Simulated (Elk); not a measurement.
# GaAs: convergence and level of theory in optics, part 2 of 2

Settings are changed, step by step, from a base run on GaAs.

Elk 11.2.3 (patched build); DFT, PBE, all-electron APW+lo, Dirac cores, scalar-relativistic bands, independent-particle optical response without local fields.

So far. Step 10 (Scissors of 3 eV): ε∞ goes from 19.0 to 8.77, at about the same cost with the bands' step included (this step alone took 1.6 s, against 1.6 s).

## Step 11: RPA with local fields (continued)

The runs together. The Im ε by photon energy; read off at these points:

| photon energy (eV) | base run | RPA with local fields |
| --- | --- | --- |
| 0.00 | 0 | - |
| 0.50 | 9.35 | 9.30 |
| 1.00 | 1.54 | 1.48 |
| 1.50 | 5.73 | 5.41 |
| 2.00 | 11.6 | 10.5 |
| 2.13 | 17.3 | 16.2 |
| 2.50 | 9.73 | 8.92 |
| 3.00 | 12.2 | 10.8 |
| 3.50 | 11.1 | 9.31 |
| 4.00 | 25.8 | 20.2 |
| 4.10 | 27.9 | 23.1 |
| 4.16 | 27.3 | 23.7 |
| 4.50 | 11.9 | 10.5 |
| 4.90 | 19.3 | 16.1 |
| 5.00 | 18.4 | 17.0 |
| 5.50 | 9.03 | 8.06 |
| 6.00 | 6.14 | 5.83 |
| 6.50 | 5.72 | 5.18 |
| 7.00 | 5.07 | 5.38 |
| 7.50 | 2.97 | 3.07 |
| 8.00 | 2.85 | 2.68 |
| 8.50 | 1.99 | 1.81 |
| 9.00 | 1.90 | 1.88 |
| 9.50 | 1.81 | 1.96 |
| 10.00 | 1.21 | 1.28 |
| 10.50 | 1.05 | 1.06 |
| 11.00 | 0.976 | 1.10 |
| 11.50 | 0.757 | 0.852 |
| 12.00 | 0.595 | 0.687 |
| 12.50 | 0.563 | 0.609 |
| 13.00 | 0.499 | 0.500 |
| 13.50 | 0.413 | 0.437 |

ε∞ goes from 19.0 to 17.7, at 16 times the base run's time with the bands' step included (this step alone took 5.3 min, against 1.6 s).

## Step 12: RPA with local fields with scissors of 0.5 eV

The induced potential is part of this response.

elk.in

```
tasks
  320

fxctype
  1

gmaxrf
  2.0

optcomp
  1 1

xctype
  20

nempty
  12

lorbcnd
  .true.

rgkmax
  7.0

swidth
  0.0055124

wplot
  400 100 0
  0.0 0.51449

scissor
  0.018375

sppath
  './'

avec
  0.000000000000 5.341972295398 5.341972295398
  5.341972295398 0.000000000000 5.341972295398
  5.341972295398 5.341972295398 0.000000000000

atoms
  2
  'As.in'
  1
  0.750000000000 0.750000000000 0.750000000000   0.000 0.000 0.000
  'Ga.in'
  1
  0.000000000000 0.000000000000 0.000000000000   0.000 0.000 0.000

ngridk
  11 11 11
```

On the command line:

```console
$ OMP_NUM_THREADS=4 elk
```

Elapsed: 5.3 min, on 4 threads of Arm Neoverse V2, shared host; peak memory 0.09 GiB; 19 min of CPU time.

This step gave:

```
electronic dielectric constant ε∞, mean over x, y and z (by symmetry where fewer were run) : 13.87
```

The runs together. Im ε against photon energy; read off at these points:

| photon energy (eV) | base run | RPA with local fields with scissors of 0.5 eV |
| --- | --- | --- |
| 0.00 | 0 | - |
| 0.50 | 9.35 | 0.772 |
| 1.00 | 1.54 | 9.52 |
| 1.50 | 5.73 | 1.59 |
| 2.00 | 11.6 | 5.48 |
| 2.13 | 17.3 | 5.49 |
| 2.50 | 9.73 | 10.6 |
| 3.00 | 12.2 | 8.98 |
| 3.50 | 11.1 | 10.9 |
| 4.00 | 25.8 | 9.37 |
| 4.10 | 27.9 | 10.7 |
| 4.50 | 11.9 | 20.3 |
| 4.66 | 13.3 | 23.8 |
| 4.90 | 19.3 | 13.0 |
| 5.00 | 18.4 | 10.5 |
| 5.50 | 9.03 | 17.1 |
| 6.00 | 6.14 | 8.12 |
| 6.50 | 5.72 | 5.87 |
| 7.00 | 5.07 | 5.21 |
| 7.50 | 2.97 | 5.41 |
| 8.00 | 2.85 | 3.10 |
| 8.50 | 1.99 | 2.70 |
| 9.00 | 1.90 | 1.83 |
| 9.50 | 1.81 | 1.90 |
| 10.00 | 1.21 | 1.99 |
| 10.50 | 1.05 | 1.29 |
| 11.00 | 0.976 | 1.08 |
| 11.50 | 0.757 | 1.11 |
| 12.00 | 0.595 | 0.863 |
| 12.50 | 0.563 | 0.696 |
| 13.00 | 0.499 | 0.617 |
| 13.50 | 0.413 | 0.507 |

ε∞ goes from 19.0 to 13.9, at 16 times the base run's time with the bands' step included (this step alone took 5.3 min, against 1.6 s). Kernel and scissors change together here, so their effects are mixed.

## Step 13: RPA with local fields with scissors of 1 eV

Changes to elk.in since step 12:

```diff
@@ -32,3 +32,3 @@
 scissor
-  0.018375
+  0.036749
```

On the command line:

```console
$ OMP_NUM_THREADS=4 elk
```

Wall time 5.2 min (4 threads); peak memory 0.1 GiB; 19 min of CPU time.

Read-outs, printed or worked out from the files:

* electronic dielectric constant ε∞, mean over x, y and z (by symmetry where fewer were run): 11.88
* main peak of Im epsilon, first axis: 5.162 eV

The runs together. Im ε against photon energy; read off at these points:

| photon energy (eV) | base run | RPA with local fields with scissors of 1 eV |
| --- | --- | --- |
| 0.00 | 0 | - |
| 0.50 | 9.35 | 0.229 |
| 1.00 | 1.54 | 0.885 |
| 1.50 | 5.73 | 9.66 |
| 2.00 | 11.6 | 1.64 |
| 2.13 | 17.3 | 1.65 |
| 2.50 | 9.73 | 5.51 |
| 3.00 | 12.2 | 10.6 |
| 3.50 | 11.1 | 9.03 |
| 4.00 | 25.8 | 10.9 |
| 4.10 | 27.9 | 11.1 |
| 4.50 | 11.9 | 9.41 |
| 4.90 | 19.3 | 16.9 |
| 5.00 | 18.4 | 20.4 |
| 5.14 | 13.9 | 23.8 |
| 5.50 | 9.03 | 10.5 |
| 6.00 | 6.14 | 17.1 |
| 6.50 | 5.72 | 8.16 |
| 7.00 | 5.07 | 5.90 |
| 7.50 | 2.97 | 5.25 |
| 8.00 | 2.85 | 5.45 |
| 8.50 | 1.99 | 3.12 |
| 9.00 | 1.90 | 2.73 |
| 9.50 | 1.81 | 1.84 |
| 10.00 | 1.21 | 1.91 |
| 10.50 | 1.05 | 2.00 |
| 11.00 | 0.976 | 1.31 |
| 11.50 | 0.757 | 1.09 |
| 12.00 | 0.595 | 1.12 |
| 12.50 | 0.563 | 0.872 |
| 13.00 | 0.499 | 0.705 |
| 13.50 | 0.413 | 0.624 |

ε∞ goes from 19.0 to 11.9, at 16 times the base run's time with the bands' step included (this step alone took 5.2 min, against 1.6 s). Kernel and scissors change together here, so their effects are mixed.

## Step 14: Cost and result

Times include the step that made the bands; memory is that of the last step alone.

Times are for 4 threads of Arm Neoverse V2, shared host. Results by setting:

| no. | run | electronic dielectric constant ε∞, mean over x, y and z (by symmetry where fewer were run) | time | memory (GiB) |
| --- | --- | --- | --- | --- |
| 1 | independent particles | 19.01 | 21 s | 0.04 |
| 2 | scissors of 0.25 eV | 16.58 | 21 s | 0.04 |
| 3 | scissors of 0.5 eV | 14.96 | 21 s | 0.04 |
| 4 | scissors of 0.75 eV | 13.76 | 21 s | 0.04 |
| 5 | scissors of 1 eV | 12.81 | 21 s | 0.04 |
| 6 | scissors of 1.5 eV | 11.37 | 21 s | 0.04 |
| 7 | scissors of 2 eV | 10.30 | 21 s | 0.04 |
| 8 | scissors of 3 eV | 8.772 | 21 s | 0.04 |
| 9 | RPA with local fields | 17.70 | 5.6 min | 0.1 |
| 10 | RPA with local fields with scissors of 0.5 eV | 13.87 | 5.6 min | 0.09 |
| 11 | RPA with local fields with scissors of 1 eV | 11.88 | 5.5 min | 0.1 |

## Step 15: Summary of results

```
electronic dielectric constant ε∞, mean over x, y and z (by symmetry where fewer were run) (independent particles) : 19.0
```

ε∞ moves most in “scissors of 3 eV” (-54 %), “scissors of 2 eV” (-46 %) and “scissors of 1.5 eV” (-40 %). On the mesh the gap is 0.52 eV and the least direct gap 0.52 eV. Across the runs of step 14 the electronic dielectric constant ε∞, mean over x, y and z (by symmetry where fewer were run) runs from 8.77 (scissors of 3 eV) to 19.0 (independent particles), while the wall time spans a factor of 16. In the base spectrum excitons and phonon-assisted transitions are missing, and so are local fields; PBE gaps are as a rule too small, which pulls the onset down and ε∞ up. In the base run the sum runs over mesh points 0.17 Å⁻¹ apart with no interpolation, so peaks are partly noise of the mesh; over so small a direct gap single mesh points weigh heavily, so ε∞, n and their changes from run to run can be far off.

[Machine, clock and banner lines and Python warnings are left out of the logs.]

[Logs are printed without paths, hosts, clocks, repeated set-up lines and the standing remarks that a program may print on its own settings, such as how far it seeks lower states.]

[Hosts, paths, dates, database ids (printed as entryN), source tags and the programs' standing remarks are cut or masked in the printed files.]
